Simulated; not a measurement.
# The self-interstitial Zr_i (6-fold void) in ZrO2 (P2_1/c) at charge 0, part 2 of 2

Aim: the structure, spin and electronic states of Zr_i (6-fold void) in ZrO2 (P2_1/c) with charge 0. The model is a cell of 96 host atoms with 1 Zr put in.

Plane-wave PAW DFT, r2SCAN; relaxation and single points of a defect supercell.

So far: Starting point; Relaxation, r2SCAN.

### Step 3. Single point

Level of this step: plane-wave PAW DFT, r2SCAN; single point of a neutral defect supercell on the structure relaxed with r2SCAN; PAW set soft_1.

The relaxed structure is kept and the sampling changed to a 2×2×2 shifted mesh. This run also reports how far each state near the gap is spread.

The sampling is now a 2×2×2 shifted mesh.

Input file q0.point/input.yaml:

```yaml
crystal:
  checkpoint: "../q0.relax.run"
  host: checkpoint
basis:
  ecutwfc: 500
  xc_grid: 2
hamiltonian:
  xc: r2scan
  pseudopotentials: { kind: paw, paw: { folder: soft_1 } }
kpoints:
  mp_grid: { grid: [2, 2, 2], shift: [0.5, 0.5, 0.5] }
scf:
  occupations: { method: fermi_dirac, width: 0.01 }
  max_iter: 60
output:
  forces: true
  eigenvalues: true
  charged_corrections:
    epsilon: [[5.41, 0.0, 0.17], [0.0, 5.46, 0.0], [0.17, 0.0, 5.06]]
    static_epsilon: [[24.57, 0.0, 1.56], [0.0, 22.75, 0.0], [1.56, 0.0, 17.9]]
    defect_position: [0.435378, 0.017799, 0.233722]
  eigenstates: { localisation: true }
  populations: true
  band_densities: [{ bands: [v1, v1] }, { bands: [c1, c1] }]
  write_density: true
  write_potential: true
  volumetric_format: npy
checkpoint:
  read: "../q0.relax.run"
  write: "../q0.point.run"
  compress: false
  write_wavefunctions: false
  write_every: 100000
```

Run with:

```sh
> dft run input.yaml --threads 6 --pin off --max-ram 37683MiB --backend cuda --events-out ev --progress --plain --runs-dir out
```

Numbers of over 12 decimals in the logs are rounded to 6 here.

What it wrote:

```text
[...]
crystal.checkpoint: the structure is that of <dir>, a `relax` run, at its step 14: its result, under r2scan at a charge of 0 e; 97 atoms read, 0 with a starting moment; crystal.structure_sha256 for this input is
[...]
GPU FFT provider: cuFFT
GPU libraries: cuBLAS 13.8.2, cuFFT 12.4.0, cuSOLVER 12.3.4
Crystal: 97 atoms, lattice volume = 1132.759 Å³
Basis set: ecut = 500 eV, 28759 PW (Γ), exchange–correlation on 160×160×160 points (8 copies of the dense FFT grid, shifted against one another)
Bands: 487, of which v1, the nominal top of the filled ones, is band 390 counted from 1 (389 counted from 0)
Symmetry: 1 space group operations
[...]
k-points: 4 of 8 (time reversal used)
[...]
Stability of the state it starts from, as read at its close in the unpolarized treatment: not read negative (Ritz values of 1 − χ₀K, real part plus size of imaginary part, from 0.98 to 2.6, by its mixing steps under no symmetry)
[...]
GPU buffer pool allocated for 512000 grid points (all kernels)
[...]
SCF iter   5: F=-175015.369701 eV  HF=-175015.369701 eV  |F-HF|=1.78e-8  |Δ(HF+E_count)|=   6.32e-8  Δρ=2.35e-6  dr2=6.27e-8  dr2_τ=8.93e-9  ethr=1.28e-11  ⟨swp⟩=13.2  Hψ=20926  notcnv=0
SCF 1 converged in 5 iterations: F = -175015.369701 eV  dr2 = 6.27e-8
[...]
SCF converged after 5 iterations
Free energy (F): -175015.369701 eV
[...]
Internal energy: -175015.369701 eV  (E = F + TS)
E sigma→0 (E₀):  -175015.369701 eV
Fermi energy:    14.253431 eV
[...]
--- Forces (eV/Å), atoms counted from 1 ---
  atom   1  Zr    -0.00006698     0.00752299     0.01352915
  atom   2  Zr     0.00825202    -0.00093393     0.00476097
  [... 4 atoms left out ...]
  atom   7  O      0.00843715    -0.00656324     0.00389079
  [... 1 atom left out ...]
  atom   9  O     -0.00088581     0.00154302    -0.00138195
  [... 15 atoms left out ...]
  atom  25  Zr    -0.00640220    -0.00060317     0.01971775
  [... 6 atoms left out ...]
  atom  32  O      0.00928899     0.00373539    -0.00441567
  [... 2 atoms left out ...]
  atom  35  O     -0.01150347    -0.00352699    -0.00139291
  atom  36  O      0.00506538     0.00030423    -0.00182636
  [... 15 atoms left out ...]
  atom  52  Zr     0.00717270    -0.00136950    -0.01635003
  atom  53  O      0.01282367     0.00031708    -0.01478178
  atom  54  O     -0.00194529     0.00326975     0.00985081
  [... 42 atoms left out ...]
  atom  97  Zr    -0.01239639     0.00102214     0.00080179
  max |Σ_I F_I| component: 2.23e-3 eV/Å
--- Band table (eV) ---
[...]
[... further k-points left out ...]
--- Löwdin populations: 97 sites ---
  site symbol       q [e]
     0     Zr     10.4538
     1     Zr     10.5954
  [... 4 atoms left out ...]
     6      O      6.7474
  [... 1 atom left out ...]
     8      O      6.7055
  [... 15 atoms left out ...]
    24     Zr     10.7422
  [... 6 atoms left out ...]
    31      O      6.7352
  [... 2 atoms left out ...]
    34      O      6.7061
    35      O      6.6672
  [... 15 atoms left out ...]
    51     Zr     10.7130
    52      O      6.6994
    53      O      6.6629
  [... 42 atoms left out ...]
    96     Zr     11.2803
  spilling = 0.004128 (of n_electrons = 780.000000)
--- Band densities, each state counted as filled ---
  window                                       electrons  max residual (eV)  cut levels
  bands: [v1, v1]                               2.000000             2.8e-9           0
  bands: [c1, c1]                               2.000000             1.2e-4           0
```

Run time: 15 s. Hardware: 1 × NVIDIA H100 80GB HBM3 with 6 threads of AMD EPYC 7R13 (Zen 3), shared host; peak memory 3.2 GiB.

Under r2SCAN at a 2×2×2 shifted mesh the largest force component on this structure is 0.02 eV/Å.

States next to the filling edge at the first k-point, on the run's own zero (eigenstates.tsv). The participation number counts the atoms that a state is spread over, of 97; bands count from 0.

```tsv
spin	band	energy (eV)	occupation	participation	largest share on	share
both	384	9.988	2.00	41.9	O35	0.08
both	385	10.007	2.00	40.2	O77	0.06
both	386	10.171	2.00	29.3	O89	0.07
both	387	10.204	2.00	32.5	O5	0.06
both	388	13.431	2.00	7.9	Zr97	0.29
both	389	13.845	2.00	9.5	Zr97	0.26
both	390	14.683	0.00	55.7	Zr38	0.04
both	391	14.797	0.00	46.1	Zr39	0.05
both	392	14.825	0.00	55.0	Zr2	0.04
both	393	14.927	0.00	52.1	Zr4	0.05
both	394	14.972	0.00	49.1	Zr64	0.05
```

Under r2SCAN at the first k-point of a 2×2×2 shifted mesh, the highest filled state is spread over 9 of 97 atoms, and the lowest empty one, 0.84 eV above it, is spread over 56 of 97 atoms.

Valence electrons by atom (Löwdin), nearest atoms first, with the excess over far atoms of the same element, which can also hold differences between inequivalent host sites (the log counts sites from 0):

```tsv
atom	distance from the centre (Å)	electrons	excess
Zr97	0.26	11.280	0.828
O53	2.10	6.699	-0.022
O35	2.11	6.706	-0.016
O9	2.15	6.706	-0.016
O36	2.28	6.667	-0.055
O54	2.29	6.663	-0.059
Zr25	2.40	10.742	0.290
O32	2.46	6.735	0.013
```

Smooth density of the highest filled band in the bc plane at fractional x = 0.435, through the centre, with atoms of O and Zr within 0.45 Å of it.

Ten steps, logarithmic in the rise over the least value, from '0' (0.00 Å⁻³) to '9' (0.12 Å⁻³), each cell a mean:
```
00000111100000000000000000110
00000000000011100000000000000
00000000000001000000000000000
00000000000000000000000000001
00000000010000000000000000000
00000000000000000000000000000
00000000000000000000000000000
00000000000000000000000000000
00000000000000000000000000110
00000000000000000000000001220
01110000000000000000000000000
23332100000000000000000000000
45543100000000000000000011101
24543100000000000000000012101
53121000000000000000000022035
75310000000001000000000155257
86533210000111000000000266268
86555431000000000000000132379
87777652110000000000000001589
99987652430000000000000002479
99875424640011100000000011247
56542035540045310000000000113
12210134420034310000000001420
00000122210000100000000002320
```
Columns run along b (10.5 Å), rows up along c (10.7 Å). Atoms in or near the plane, at fractional coordinates: O at (0.34, 0.33), O at (0.43, 0.08), O at (0.33, 0.83), O at (0.42, 0.58), O at (0.84, 0.32), O at (0.90, 0.07), O at (0.83, 0.83), O at (0.91, 0.59), Zr at (0.02, 0.21).

Smooth density of the lowest empty band in the bc plane at fractional x = 0.435, through the centre, with atoms of O and Zr within 0.45 Å of it.

Ten steps, logarithmic in the rise over the least value, from '_' (0.00 × 1e-2 Å⁻³) to '@' (2.28 × 1e-2 Å⁻³), each cell a mean:
```
::----::......::::----::--==----++==--::........::::::::..
++++++--::..__....::--==++####++**++==::______..::========
======--..______....::::**@@%%======--..______..::----++**
**--..____....::--==....**%%%%**::..____....::--::..--**%%
**==::..::::--::--==--..++####++--....::::....----..==**##
++--------==--..::::..::==++++==--::--==--....::....--++++
--::::--++++==::==--..--====--------++++++--====::----==--
....::--++**++**%%##--------::..::--++****++%%##====--::::
______::==++--%%@@%%------::______::==++==**@@%%==----::..
::::..__..::--##%%**::::====::....__....--**%%##==..==++==
----::..__..--++**==::..====------::__..--++****==..==++==
::----::....::------..__::::::--==--::::--======--::..::::
==::--::........::::....--++==::====--::::--------::::++##
**..::....______........**%%%%======--::..::::::::::--**%%
++......__________..::..++%%%%==::::::..____....::..::++**
--::____________..::::..--++++--....__________--==::::--==
----::..........--==--__..::--::..______......----::....--
======--::::::..::::..__....::........::::............==++
++++++==------::----::..............::----::--::..::--**##
**++++==--======****==::....____..::--==--++##++--::--++**
++++==--::::::--**++::......______..::::::**##**::....::--
::::::..____::++**++::..----..__________::++**==....::....
......____..--++++==--__::::............::--==--..::--::..
......____..::--==--::....::....::--::....::::::..........
```
Columns run along b (10.5 Å), rows up along c (10.7 Å). Atoms in or near the plane, at fractional coordinates: O at (0.34, 0.33), O at (0.43, 0.08), O at (0.33, 0.83), O at (0.42, 0.58), O at (0.84, 0.32), O at (0.90, 0.07), O at (0.83, 0.83), O at (0.91, 0.59), Zr at (0.02, 0.21).

Valence density in the bc plane at fractional x = 0.435, through the centre, with atoms of O and Zr within 0.45 Å of it. It is the smooth field of the valence electrons, not physical close to the nuclei.

Values in e/Å³, 13 rows by 16 columns, each cell a mean:
```
0.6 0.2 0.1 0.0 0.1 0.1 0.3 0.9 0.7 0.3 0.1 0.0 0.1 0.2 0.4 0.9
0.8 0.3 0.1 0.1 0.7 2.0 0.9 1.1 0.9 0.3 0.1 0.1 0.7 1.9 0.8 1.2
0.1 0.1 0.1 0.1 1.2 3.3 1.0 0.2 0.1 0.1 0.1 0.1 1.2 3.4 1.0 0.2
0.0 0.1 0.2 0.3 0.7 0.5 0.2 0.1 0.0 0.1 0.2 0.4 0.7 0.5 0.2 0.1
0.1 0.1 0.3 0.7 1.3 0.7 1.0 0.6 0.1 0.1 0.3 0.7 1.2 0.6 1.2 0.6
0.2 0.1 0.1 0.1 0.2 0.7 3.6 2.1 0.2 0.1 0.1 0.1 0.2 0.8 3.5 1.8
0.3 0.2 0.1 0.0 0.0 0.2 0.6 0.7 0.3 0.1 0.1 0.0 0.0 0.2 0.5 0.6
0.6 0.6 0.2 0.1 0.2 0.4 0.5 1.2 1.0 0.4 0.1 0.0 0.1 0.3 0.3 0.6
0.4 0.3 0.1 0.1 0.9 3.6 1.4 0.5 0.3 0.2 0.1 0.1 0.8 3.1 1.2 0.3
2.9 1.4 0.2 0.1 0.6 1.4 0.5 0.1 0.0 0.1 0.1 0.2 0.6 1.4 0.7 1.5
3.7 1.9 0.3 0.5 1.2 0.7 0.3 0.2 0.1 0.1 0.3 0.8 1.2 0.4 0.4 2.0
0.6 0.3 0.2 0.3 0.8 0.7 2.4 2.1 0.2 0.1 0.2 0.5 0.8 0.8 1.6 0.8
0.1 0.1 0.1 0.1 0.1 0.3 2.0 1.9 0.3 0.1 0.1 0.1 0.1 0.7 2.1 0.8
```
Columns run along b (10.5 Å), rows up along c (10.7 Å). Atoms in or near the plane, at fractional coordinates: O at (0.34, 0.33), O at (0.43, 0.08), O at (0.33, 0.83), O at (0.42, 0.58), O at (0.84, 0.32), O at (0.90, 0.07), O at (0.83, 0.83), O at (0.91, 0.59), Zr at (0.02, 0.21).

### Step 4. Results

```yaml
charge: 0
total_moment: none, the run has no spin polarisation
energy_gained_in_the_first_finished_relaxation_of_this_state_as_set_up: 7.64 eV, from the start as set up
largest_displacement_from_the_places_given_at_the_start: 0.38 Å
neighbours_of_zr97: O 2.13, O 2.16, O 2.22, O 2.27, O 2.33, O 2.34 Å
highest_filled_state_at_the_first_k_point: spread over 9 of 97 atoms
lowest_empty_state_at_the_first_k_point: 0.84 eV above it, spread over 56 of 97 atoms
```

What this shows: At charge 0 the cell relaxes by 7.64 eV from its start (a figure that depends in part on that start) in its first finished relaxation; after the last one (r2SCAN) atoms stand up to 0.38 Å from the places given at the start; at the first k-point the highest filled state is spread over 9 of 97 atoms and the lowest empty one lies 0.84 eV above it. place-levels (r2SCAN) holds charge 0 at 0 μB (lowest) and 2 μB (0.31 eV over the lowest), and puts (+1/0) at 3.74 eV above the valence top, with a gap of 4.16 eV. The energy fell by 7.643 eV from the randomly displaced start; against the sites as typed, Zr25 ends farthest off, by 0.38 Å, once the mean shift is taken out. What this leaves open: r2SCAN makes the gap too small and tends to spread out bound carriers.

[Logs are printed without paths, hosts, clocks, repeated set-up lines and the standing remarks that a program may print on its own settings, such as how far it seeks lower states.]

[Hosts, paths, dates, database ids (printed as entryN), source tags and the programs' standing remarks are cut or masked in the printed files.]

[A defect's name tells the site on which it was built; relaxed atoms can leave that site.]

[For some hosts the program warned that the k-mesh of the response run may be too coarse for force constants and the static dielectric constant; such warnings are not shown here.]
